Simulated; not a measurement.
# AlH3 (Fd-3m): Al_H, q = −1, part 2 of 2

Aim: the structure, spin and electronic states of Al_H in AlH3 (Fd-3m) with charge −1. The model is a cell of 64 host atoms with 1 H taken out and 1 Al put in.

Plane-wave PAW DFT, PBEsol and r2SCAN; relaxation and single points of a defect supercell at fixed charge in a uniform background.

So far: Set-up; Relaxing the atoms, PBEsol.

### 3. Single point on the relaxed structure

Level of this step: plane-wave PAW DFT, PBEsol; single point of a charged defect supercell on the structure relaxed with PBEsol.

Defect states can disperse in a cell of this size, so the energy is taken again at a 2×2×2 shifted mesh, on the relaxed structure. This run also reports how far each state near the gap is spread, and the spin density at the nuclei.

The sampling is now a 2×2×2 shifted mesh.

Contents of qm1_M1.point/input.yaml:

```yaml
crystal:
  checkpoint: "../qm1_M1.relax.run"
  host: checkpoint
total_charge: -1
basis:
  ecutwfc: 420
  xc_grid: 2
hamiltonian:
  xc: pbesol
kpoints:
  mp_grid: { grid: [2, 2, 2], shift: [0.5, 0.5, 0.5] }
magnetization:
  spin_polarized: true
  initial_magnetization: 1
  spin_locking: { lock_magnetization: hard }
scf:
  occupations: { method: fermi_dirac, width: 0.01 }
  max_iter: 80
output:
  forces: true
  eigenvalues: true
  charged_corrections:
    epsilon: 3.61
    static_epsilon: 7.73
    defect_position: [0.5, 0.696701, 0.5]
  eigenstates: { localisation: true }
  populations: true
  efg: {}
checkpoint:
  read: "../qm1_M1.relax.run"
  write: "../qm1_M1.point.run"
  compress: false
  write_wavefunctions: false
  write_every: 100000
```

Started as:

```console
$ dft run input.yaml --threads 4 --pin off --max-ram 7536MiB --backend cpu --events-out ev --progress --plain --runs-dir out
```

Numbers of over 12 decimals in the logs are rounded to 6 here.

Log:

```text
[...]
crystal.checkpoint: the structure is that of <dir>, a `relax` run, at its step 13: its result, under pbesol at a charge of -1 e; 64 atoms read, 0 with a starting moment; crystal.structure_sha256 for this input is
[...]
Crystal: 64 atoms, lattice volume = 734.122 Å³
Basis set: ecut = 420 eV, 14363 PW (Γ), exchange–correlation on 128×128×128 points (8 copies of the dense FFT grid, shifted against one another)
Bands: 114, of which v1, the nominal top of the filled ones, is band 50 counted from 1 (49 counted from 0)
Symmetry: 1 space group operations
[...]
k-points: 4 of 8 (time reversal used)
[...]
Stability of the state it starts from, as read at its close in the collinear treatment: not read negative (Ritz values of 1 − χ₀K, real part plus size of imaginary part, from 1.0 to 1.2, by its mixing steps under no symmetry); [...]
Starting moments: Σ|m| = 1 μB on 64 of 64 sites; this step starts from the density that it was given
[...]
iter 1 solved again at ethr=4.02e-5 eV; its pass at ethr=3.10e-3 eV (dr2=3.98e-2 eV) is discarded
[...]
SCF iter  10: F=-9646.784917 eV  HF=-9646.784917 eV  |F-HF|=2.80e-10  |Δ(HF+E_count)|=   2.95e-9  Δρ=1.08e-7 (↑1.08e-7 ↓5.98e-8)  dr2=4.66e-10  dr2_m=1.96e-11  M=1.000 μB ∫|m|=1.027 μB  ethr=3.82e-12  ⟨swp⟩=3.1  Hψ=1429  notcnv=0
SCF 1 converged in 10 iterations: F = -9646.784917 eV  dr2 = 4.66e-10
[...]
SCF converged after 10 iterations
[...]
Magnetization: 1.0000 μB (50.0000 up, 49.0000 down)
Absolute magnetization: 1.0275 μB (∫|ρ↑−ρ↓|, with the PAW one-centre terms)
[...]
Per-site moments (μB) at R_I (Å): [(0.00497666, 0.706904), (0.00782701, 0.701265), (0.00204268, 0.701442), [... 61 left out ...]
Free energy (F): -9646.784917 eV
[...]
Internal energy: -9646.782635 eV  (E = F + TS)
E sigma→0 (E₀):  -9646.783776 eV
Entropy (-TS):   -0.002283 eV (-0.036 meV/atom)
Fermi energy:    3.213120 (↑ 3.219939, ↓ 2.171140) eV
[...]
--- Forces (eV/Å), atoms counted from 1 ---
  atom   1  Al     0.04192379     0.02691542    -0.02468501
  atom   2  Al    -0.04244545    -0.05763464    -0.01797431
  [... 3 atoms left out ...]
  atom   6  Al     0.00263478    -0.00243190    -0.00780861
  [... 9 atoms left out ...]
  atom  16  Al    -0.11364506     0.19183911    -0.10615609
  [... 7 atoms left out ...]
  atom  24  H      0.02795163    -0.00546989     0.00467817
  [... 7 atoms left out ...]
  atom  32  Al     0.11241590    -0.00657567     0.10074049
  [... 1 atom left out ...]
  atom  34  H     -0.00216132     0.00801503    -0.04062067
  [... 5 atoms left out ...]
  atom  40  H      0.00318321     0.00044923     0.03015944
  [... 1 atom left out ...]
  atom  42  H      0.00429958    -0.02885807     0.03122911
  [... 5 atoms left out ...]
  atom  48  H     -0.01850867    -0.02565839     0.02337131
  [... 9 atoms left out ...]
  atom  58  H      0.02022749    -0.02326852    -0.00032129
  [... 5 atoms left out ...]
  atom  64  H      0.02683885    -0.02250153    -0.01395430
  max |Σ_I F_I| component: 9.30e-6 eV/Å
--- PAW observables at the nuclei: V_zz in 10²¹ V/m², potentials from the cell's mean, atoms counted from 1 ---
  [... 10 lines on atoms farther from the defect left out ...]
  atom   6  Al V_zz =    -2.596020   η = 0.0173   by run symmetry: allowed
            electrostatic potential = -1222.106124 V   contact ρ = 10043.014850 e/Å³   contact ρ_s (e/Å³): all electrons +0.141654, valence +0.146600
  [... 18 lines on atoms farther from the defect left out ...]
  atom  16  Al V_zz =    -1.011027   η = 0.0518   by run symmetry: allowed
[...]
atom  24  H  V_zz =    +1.069021   η = 0.2576   by run symmetry: allowed
[...]
atom  32  Al V_zz =    +3.185943   η = 0.7074   by run symmetry: allowed
[...]
atom  34  H  V_zz =    +1.020286   η = 0.3506   by run symmetry: allowed
[...]
atom  40  H  V_zz =    +1.064586   η = 0.2593   by run symmetry: allowed
[...]
atom  42  H  V_zz =    +0.662579   η = 0.3836   by run symmetry: allowed
[...]
atom  48  H  V_zz =    +1.115971   η = 0.2430   by run symmetry: allowed
[...]
atom  58  H  V_zz =    +0.674290   η = 0.3383   by run symmetry: allowed
[...]
atom  64  H  V_zz =    +1.122469   η = 0.2434   by run symmetry: allowed
[...]
--- Charged-cell corrections in eV (Makov–Payne, q = -1.000 e, ε = 3.610 of the electrons, 7.730 with the ions) ---
[...]
E_corr1          = +0.627283  (monopole, q²α_M/2εL)
  F Makov-Payne    = n/a  (the rows are of the electrons' constant alone; dft place-levels tells what screens the charge)
[...]
--- Band table (eV; the first three rows and the last of 8) ---
[...]
[... further k-points left out ...]
--- Löwdin populations: 64 sites ---
  site symbol       q [e]    m [muB]
     0     Al      2.3587     0.0397
     1     Al      2.3891     0.0689
  [... 3 atoms left out ...]
     5     Al      2.5577     0.0441
  [... 9 atoms left out ...]
    15     Al      2.5742     0.0411
  [... 7 atoms left out ...]
    23      H      1.1908     0.0010
  [... 7 atoms left out ...]
    31     Al      2.9215     0.2266
  [... 1 atom left out ...]
    33      H      1.1859     0.0003
  [... 5 atoms left out ...]
    39      H      1.1908     0.0015
  [... 1 atom left out ...]
    41      H      1.1657    -0.0038
  [... 5 atoms left out ...]
    47      H      1.1890    -0.0011
  [... 9 atoms left out ...]
    57      H      1.1654    -0.0041
  [... 5 atoms left out ...]
    63      H      1.1884    -0.0012
  spilling = 0.013859 (of n_electrons = 99.000000)
```

Run time: 52 s. Hardware: 4 threads of Arm Neoverse V1, shared host; peak memory 2.1 GiB; 3.3 min of CPU time.

Reading the cycles: dr2 is the Hartree energy of the density residual (eV), the measure of convergence; HF is the Harris–Foulkes estimate of the energy, which meets the free energy F at convergence.

Under PBEsol at a 2×2×2 shifted mesh the largest force component on this structure is 0.19 eV/Å, so it isn't at rest in these settings.

States next to the filling edge at the first k-point, on the run's own zero (eigenstates.tsv). The participation number counts the atoms that a state is spread over, of 64; bands count from 0.

| spin | band | energy (eV) | occupation | participation | largest share on | share |
| --- | --- | --- | --- | --- | --- | --- |
| down | 43 | -0.822 | 1.00 | 36.8 | H62 | 0.05 |
| down | 44 | -0.739 | 1.00 | 35.5 | H30 | 0.07 |
| down | 45 | -0.536 | 1.00 | 39.8 | Al32 | 0.05 |
| down | 46 | -0.378 | 1.00 | 38.7 | H44 | 0.03 |
| down | 47 | 0.117 | 1.00 | 10.1 | Al32 | 0.28 |
| down | 48 | 1.071 | 1.00 | 10.2 | Al32 | 0.24 |
| down | 49 | 3.255 | 0.00 | 47.4 | Al32 | 0.07 |
| down | 50 | 3.439 | 0.00 | 47.4 | Al32 | 0.06 |
| down | 51 | 3.546 | 0.00 | 51.4 | Al32 | 0.04 |
| down | 52 | 3.650 | 0.00 | 34.1 | Al32 | 0.10 |
| down | 53 | 3.784 | 0.00 | 36.8 | Al32 | 0.07 |
| up | 44 | -0.761 | 1.00 | 35.6 | H30 | 0.07 |
| up | 45 | -0.571 | 1.00 | 38.5 | Al32 | 0.06 |
| up | 46 | -0.396 | 1.00 | 38.7 | H44 | 0.03 |
| up | 47 | 0.033 | 1.00 | 10.7 | Al32 | 0.27 |
| up | 48 | 0.995 | 1.00 | 10.8 | Al32 | 0.23 |
| up | 49 | 3.151 | 1.00 | 42.4 | Al32 | 0.09 |
| up | 50 | 3.384 | 0.00 | 40.0 | Al32 | 0.09 |
| up | 51 | 3.468 | 0.00 | 49.4 | Al32 | 0.05 |
| up | 52 | 3.575 | 0.00 | 37.9 | Al32 | 0.09 |
| up | 53 | 3.697 | 0.00 | 37.2 | Al32 | 0.07 |
| up | 54 | 3.828 | 0.00 | 37.8 | Al5 | 0.05 |

Löwdin populations of the atoms near the centre, and their excess over far atoms of the same element, which can also hold differences between inequivalent host sites (the log counts sites from 0):

| atom | distance from the centre (Å) | electrons | excess |
| --- | --- | --- | --- |
| Al16 | 1.56 | 2.574 | 0.209 |
| Al6 | 1.57 | 2.558 | 0.193 |
| Al32 | 1.73 | 2.921 | 0.556 |
| H58 | 2.14 | 1.165 | -0.038 |
| H42 | 2.14 | 1.166 | -0.038 |
| H64 | 2.34 | 1.188 | -0.015 |
| H48 | 2.34 | 1.189 | -0.015 |
| H24 | 2.57 | 1.191 | -0.013 |

The atoms' spheres hold 0.20 of the 1 μB, none over 0.03 μB.

Contact couplings A = (2/3) μ0 ge μB gN μN ρs / (2S h), for each element's most abundant magnetic isotope:

| atom | isotope | distance from the centre (Å) | contact spin density (e/Å³) | A (MHz) |
| --- | --- | --- | --- | --- |
| Al14 | 27Al | 4.79 | 2.17 | 374.1 |
| Al10 | 27Al | 3.88 | 1.10 | 189.8 |
| Al2 | 27Al | 3.89 | 0.951 | 164.2 |
| Al16 | 27Al | 1.56 | 0.788 | 136.0 |
| Al4 | 27Al | 3.86 | 0.715 | 123.5 |
| Al8 | 27Al | 4.78 | 0.703 | 121.5 |
| Al5 | 27Al | 5.22 | 0.598 | 103.2 |
| Al12 | 27Al | 3.86 | 0.585 | 101.1 |
| Al11 | 27Al | 5.65 | 0.569 | 98.2 |
| Al1 | 27Al | 5.63 | 0.566 | 97.8 |

### 4. Single point, r2SCAN

r2SCAN on the same structure is run to see how far the result rests on the functional, though not on the errors that semilocal functionals share; the sampling changes too, to one point at (¼, ¼, ¼), so differences hold both changes.

The sampling is now one point at (¼, ¼, ¼).

Contents of qm1_M1.r2scan/input.yaml:

```yaml
crystal:
  checkpoint: "../qm1_M1.relax.run"
  host: checkpoint
total_charge: -1
basis:
  ecutwfc: 500
  xc_grid: 2
hamiltonian:
  xc: r2scan
kpoints:
  mp_grid: { grid: [1, 1, 1], shift: [0.25, 0.25, 0.25] }
magnetization:
  spin_polarized: true
  initial_magnetization: 1
  spin_locking: { lock_magnetization: hard }
scf:
  occupations: { method: fermi_dirac, width: 0.01 }
  max_iter: 80
output:
  forces: true
  eigenvalues: true
  charged_corrections:
    epsilon: 3.61
    static_epsilon: 7.73
    defect_position: [0.5, 0.696701, 0.5]
checkpoint:
  write: "../qm1_M1.r2scan.run"
  compress: false
  write_wavefunctions: false
  write_every: 100000
```

Log:

```text
[...]
Warning: This run holds its total moment fixed (magnetization.spin_locking.lock_magnetization: hard) and mixes its density by anderson or broyden (scf.mixing.algorithm, typed or taken by auto). [...]
[...]
Crystal: 64 atoms, lattice volume = 734.122 Å³
Basis set: ecut = 500 eV, 18805 PW (Γ), exchange–correlation on 144×144×144 points (8 copies of the dense FFT grid, shifted against one another)
Bands: 114, of which v1, the nominal top of the filled ones, is band 50 counted from 1 (49 counted from 0)
Symmetry: 1 space group operations
[...]
k-points: 1
[...]
Starting moments: Σ|m| = 1 μB on 64 of 64 sites
[...]
atom   2  Al    -0.01912253     0.06745176    -0.00894325
  [... 3 atoms left out ...]
  atom   6  Al    -0.06472515    -0.05566677    -0.06861896
  [... 9 atoms left out ...]
  atom  16  Al     0.04978396     0.00686075     0.06042488
  [... 7 atoms left out ...]
  atom  24  H     -0.03737480    -0.04541727    -0.10075828
  [... 7 atoms left out ...]
  atom  32  Al    -0.01162893    -0.08328155    -0.00742608
  [... 1 atom left out ...]
  atom  34  H      0.13213684     0.01627255     0.00062424
  [... 5 atoms left out ...]
  atom  40  H     -0.10116095    -0.04491320    -0.03773995
  [... 1 atom left out ...]
  atom  42  H     -0.02995111     0.01574902    -0.09062124
  [... 5 atoms left out ...]
  atom  48  H      0.02653563     0.00550883     0.13635781
  [... 9 atoms left out ...]
  atom  58  H     -0.09566929     0.00684419    -0.04220142
  [... 5 atoms left out ...]
  atom  64  H      0.14267142     0.00448842     0.02419257
  max |Σ_I F_I| component: 2.48e-3 eV/Å
[...]
E_corr1          = +0.627283  (monopole, q²α_M/2εL)
[...]
--- Band table (eV) ---
[...]
[key lines of the parts left out:]
SCF converged after 16 iterations
Magnetization: 1.0000 μB (50.0000 up, 49.0000 down)
Free energy (F): -9933.834283 eV
Fermi energy:    3.503755 (↑ 3.546168, ↓ 2.335598) eV
```

Elapsed: 36 s, on 4 threads; peak memory 1.8 GiB.

Under r2SCAN at one point at (¼, ¼, ¼) the largest force component on this structure is 0.20 eV/Å, so it isn't at rest in these settings. Filled and empty levels lie 0.24 eV apart, against 0.13 eV under PBEsol at the same k-points.

The atoms' spheres hold 0.17 of the 1 μB, none over 0.03 μB.

### 5. A twin run

A result that moves with a numerical setting isn't converged in it, so settings are changed against the first run's last step.

Contents of qm1_M1.try0/input.yaml:

```yaml
crystal:
  lattice:
    - [9.02102757, 0.0, 0.0]
    - [0.0, 9.02102757, 0.0]
    - [0.0, 0.0, 9.02102757]
  atoms:
    - { symbol: Al, position: [0.12484877, 0.3701893, 0.87776237] }
    - { symbol: Al, position: [0.13142529, 0.88038338, 0.37388257] }
[... 3 atom lines left out ...]
    - { symbol: Al, position: [0.39322021, 0.61184546, 0.39182189] }
[... 9 atom lines left out ...]
    - { symbol: Al, position: [0.6118168, 0.62603508, 0.61075737] }
[... 3 atom lines left out ...]
    - { symbol: H, position: [0.50453277, 0.49011882, 0.29450197] }
[... 3 atom lines left out ...]
    - { symbol: H, position: [0.49888204, 0.49287614, 0.69918807] }
[... 7 atom lines left out ...]
    - { symbol: Al, position: [0.47094214, 0.88445347, 0.47427089] }
[... 1 atom line left out ...]
    - { symbol: H, position: [0.29605012, 0.48917801, 0.50247131] }
[... 5 atom lines left out ...]
    - { symbol: H, position: [0.70087755, 0.4928174, 0.49788907] }
[... 1 atom line left out ...]
    - { symbol: H, position: [0.28055517, 0.77489568, 0.45267136] }
[... 5 atom lines left out ...]
    - { symbol: H, position: [0.75116517, 0.74519268, 0.54463007] }
[... 5 atom lines left out ...]
    - { symbol: H, position: [0.26171481, 0.56425605, 0.26025958] }
[... 3 atom lines left out ...]
    - { symbol: H, position: [0.45380129, 0.77559436, 0.2811452] }
[... 5 atom lines left out ...]
    - { symbol: H, position: [0.54609292, 0.74460669, 0.75060308] }
  host:
    repeats: [1, 1, 1]
    atoms:
      - { symbol: Al, position: [0.125, 0.375, 0.875] }
      - { symbol: Al, position: [0.125, 0.875, 0.375] }
      # ... 62 more atoms of the perfect host
total_charge: -1
basis:
  ecutwfc: 420
  xc_grid: 2
hamiltonian:
  xc: pbesol
kpoints:
  mp_grid: { grid: [1, 1, 1], shift: [0.25, 0.25, 0.25] }
magnetization:
  spin_polarized: true
  initial_magnetization: 1
  spin_locking: { lock_magnetization: hard }
scf:
  occupations: { method: fermi_dirac, width: 0.05 }
  max_iter: 80
output:
  forces: true
  eigenvalues: true
  charged_corrections:
    epsilon: 3.61
    static_epsilon: 7.73
    defect_position: [0.5, 0.696701, 0.5]
```

Log:

```text
[...]
Crystal: 64 atoms, lattice volume = 734.122 Å³
Basis set: ecut = 420 eV, 14363 PW (Γ), exchange–correlation on 128×128×128 points (8 copies of the dense FFT grid, shifted against one another)
Bands: 114, of which v1, the nominal top of the filled ones, is band 50 counted from 1 (49 counted from 0)
Symmetry: 1 space group operations
[...]
k-points: 1
[...]
Starting moments: Σ|m| = 1 μB on 64 of 64 sites
[...]
SCF iter   1: F=—  HF=-9658.114165 eV  |F-HF|=—  |Δ(HF+E_count)|=         —  Δρ=3.63e-2 (↑3.51e-2 ↓3.63e-2)  dr2=3.17e1  dr2_m=7.27e-3  M=1.000 μB ∫|m|=1.000 μB  β_m=0.30  ethr=3.10e-3  ⟨swp⟩=6.0  Hψ=1128  notcnv=0  defer=61
[...]
SCF iter  11: F=-9646.863862 eV  HF=-9646.863862 eV  |F-HF|=3.88e-9  |Δ(HF+E_count)|=   5.88e-8  Δρ=1.82e-7 (↑1.82e-7 ↓1.50e-7)  dr2=2.54e-9  dr2_m=2.07e-11  M=1.000 μB ∫|m|=1.046 μB  ethr=1.79e-11  ⟨swp⟩=4.5  Hψ=703  notcnv=0
SCF 1 converged in 11 iterations: F = -9646.863862 eV  dr2 = 2.54e-9
[...]
SCF converged after 11 iterations
[...]
Magnetization: 1.0000 μB (50.0000 up, 49.0000 down)
Absolute magnetization: 1.0464 μB (∫|ρ↑−ρ↓|, with the PAW one-centre terms)
[...]
Per-site moments (μB) at R_I (Å): [(0.00613251, 0.706904), (0.00565267, 0.701265), (0.00295743, 0.701442), [... 61 left out ...]
Free energy (F): -9646.863862 eV
[...]
Internal energy: -9646.830470 eV  (E = F + TS)
E sigma→0 (E₀):  -9646.847166 eV
Entropy (-TS):   -0.033393 eV (-0.522 meV/atom)
Fermi energy:    3.193273 (↑ 3.250536, ↓ 2.151802) eV
[...]
--- Forces (eV/Å), atoms counted from 1 ---
  atom   1  Al     0.00309926    -0.01327042    -0.01677752
  atom   2  Al    -0.02702852     0.00427111     0.00760416
  [... 3 atoms left out ...]
  atom   6  Al     0.01112194    -0.01141658     0.01579161
  [... 9 atoms left out ...]
  atom  16  Al    -0.00799218     0.01690363    -0.01117145
  [... 7 atoms left out ...]
  atom  24  H      0.00111191    -0.00648374     0.00617031
  [... 7 atoms left out ...]
  atom  32  Al     0.02302974    -0.00517629     0.01307092
  [... 1 atom left out ...]
  atom  34  H      0.00118988    -0.00057872    -0.00120731
  [... 5 atoms left out ...]
  atom  40  H      0.00322726    -0.00269850     0.00245946
  [... 1 atom left out ...]
  atom  42  H     -0.00313958    -0.01151358    -0.01559646
  [... 5 atoms left out ...]
  atom  48  H     -0.00333548    -0.00009607    -0.00385970
  [... 9 atoms left out ...]
  atom  58  H     -0.01846839    -0.00931355    -0.00745206
  [... 5 atoms left out ...]
  atom  64  H     -0.00564393     0.00257142    -0.00317636
  max |Σ_I F_I| component: 9.43e-6 eV/Å
[...]
E_corr1          = +0.627283  (monopole, q²α_M/2εL)
[...]
--- Band table (eV) ---
[...]
```

Wall time 13 s (4 threads); peak memory 1.2 GiB; 52 s of CPU time.

The change under test: scf.occupations.method = "fermi_dirac" (was "fixed") and scf.occupations.width = 0.05. Keys that steer the run, such as step limits, occupations and the start, can differ too, as the input shows.

The energy moves by -0.009 eV against the sound run on this structure.

### 6. Results

```json
{"charge": "−1", "total moment": "1.00 μB, locked in the input", "energy gained in the first finished relaxation of this state as set up": "12.86 eV, from the randomly displaced start", "largest displacement from the ideal sites (PBEsol)": "1.73 Å", "neighbours of Al32 (PBEsol)": "H 1.99, H 2.01, Al 2.66, H 2.75, H 2.79, H 2.87, H 2.89, Al 2.93 Å", "move of Al32 off its site": "1.73 Å", "states at the filling edge": "filled in part"}
```

In words: At charge −1 the cell relaxes by 12.86 eV from its start (a figure that depends in part on that start) in its first finished relaxation; after the last one (PBEsol) atoms stand up to 1.73 Å from the ideal sites. The energy fell by 12.861 eV from the randomly displaced start; against the sites as typed, Al32 ends farthest off, by 1.73 Å, once the mean shift is taken out. Al32 ends 1.73 Å from where it was put, so the defect's name tells the start alone. Under PBEsol at a 2×2×2 shifted mesh the largest force component on this structure is 0.19 eV/Å, so it isn't at rest in these settings. Under PBEsol at a 2×2×2 shifted mesh, some levels at the filling edge are filled in part, under a smearing of 0.01 eV. Under PBEsol the spin or a carrier reads as spread out; as far as it is, those hyperfine couplings shrink as the cell grows and aren't those of a centre alone. Limits: PBEsol makes the gap too small and tends to spread out bound carriers; force components of up to 0.19 eV/Å remain in a run at the final settings.

[Logs are printed without paths, hosts, clocks, repeated set-up lines and the standing remarks that a program may print on its own settings, such as how far it seeks lower states.]

[Hosts, paths, dates, database ids (printed as entryN), source tags and the programs' standing remarks are cut or masked in the printed files.]

[A defect's name tells the site on which it was built; relaxed atoms can leave that site.]

[For some hosts the program warned that the k-mesh of the response run may be too coarse for force constants and the static dielectric constant; such warnings are not shown here.]
